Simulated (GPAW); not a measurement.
# Calculated records

```
Angle-resolved view of the (100) face of hcp Be (16-atom slab)
1.0
     2.28530    0.00000    0.00000
     0.00000    3.58420    0.00000
     0.00000    0.00000   28.51360
Be
16
Direct
  0.50000 0.25000 0.74592
  0.00000 0.75000 0.72910
  0.00000 0.25000 0.68025
  0.50000 0.75000 0.66130
  0.50000 0.25000 0.61325
  0.00000 0.75000 0.59255
  0.00000 0.25000 0.54627
  0.50000 0.75000 0.52314
  0.50000 0.25000 0.47686
  0.00000 0.75000 0.45373
  0.00000 0.25000 0.40745
  0.50000 0.75000 0.38675
  0.50000 0.25000 0.33870
  0.00000 0.75000 0.31975
  0.00000 0.25000 0.27090
  0.50000 0.75000 0.25408
# method: DFT, PBEsol, PAW datasets of GPAW, plane waves, scalar-relativistic
# program: GPAW 26.7.0
# settings of one run: cutoff 420 eV, 16×10×1 k-mesh, Fermi-Dirac occupations, smearing width 0.05 eV, gpaw pw, DOS method Gaussian, spectral half width 0.2 eV, supercell matrix ([1, 0, 0], [0, 1, 0], [0, 0, 1]), primitive lattice ([2.2853, 0.0, 0.0], [0.0, 3.5842, 0.0], [0.0, 0.0, 28.513604]) Å, weights of the smooth orbitals' Fourier coefficients, renormalised
# cost: 2 runs, 3.5 min in all on 4 MPI ranks of AMD EPYC 9R45, shared host (the runs of this entry)
# work function: 4.58 eV
# states held at the top: -0.41 eV at Y (44 % on each face); -2.55 eV at S (49 % on each face); -2.89 eV at S (49 % on each face)
```

[Logs are printed without paths, hosts, clocks, repeated set-up lines and the standing remarks that a program may print on its own settings, such as how far it seeks lower states.]

[Hosts, paths, dates, database ids (printed as entryN), source tags and the programs' standing remarks are cut or masked in the printed files.]

[Maps of the electrostatic potential energy from the unnamed code leave out the sawtooth potential of an applied field or a dipole correction, so their vacuum need not be flat; work functions include it.]
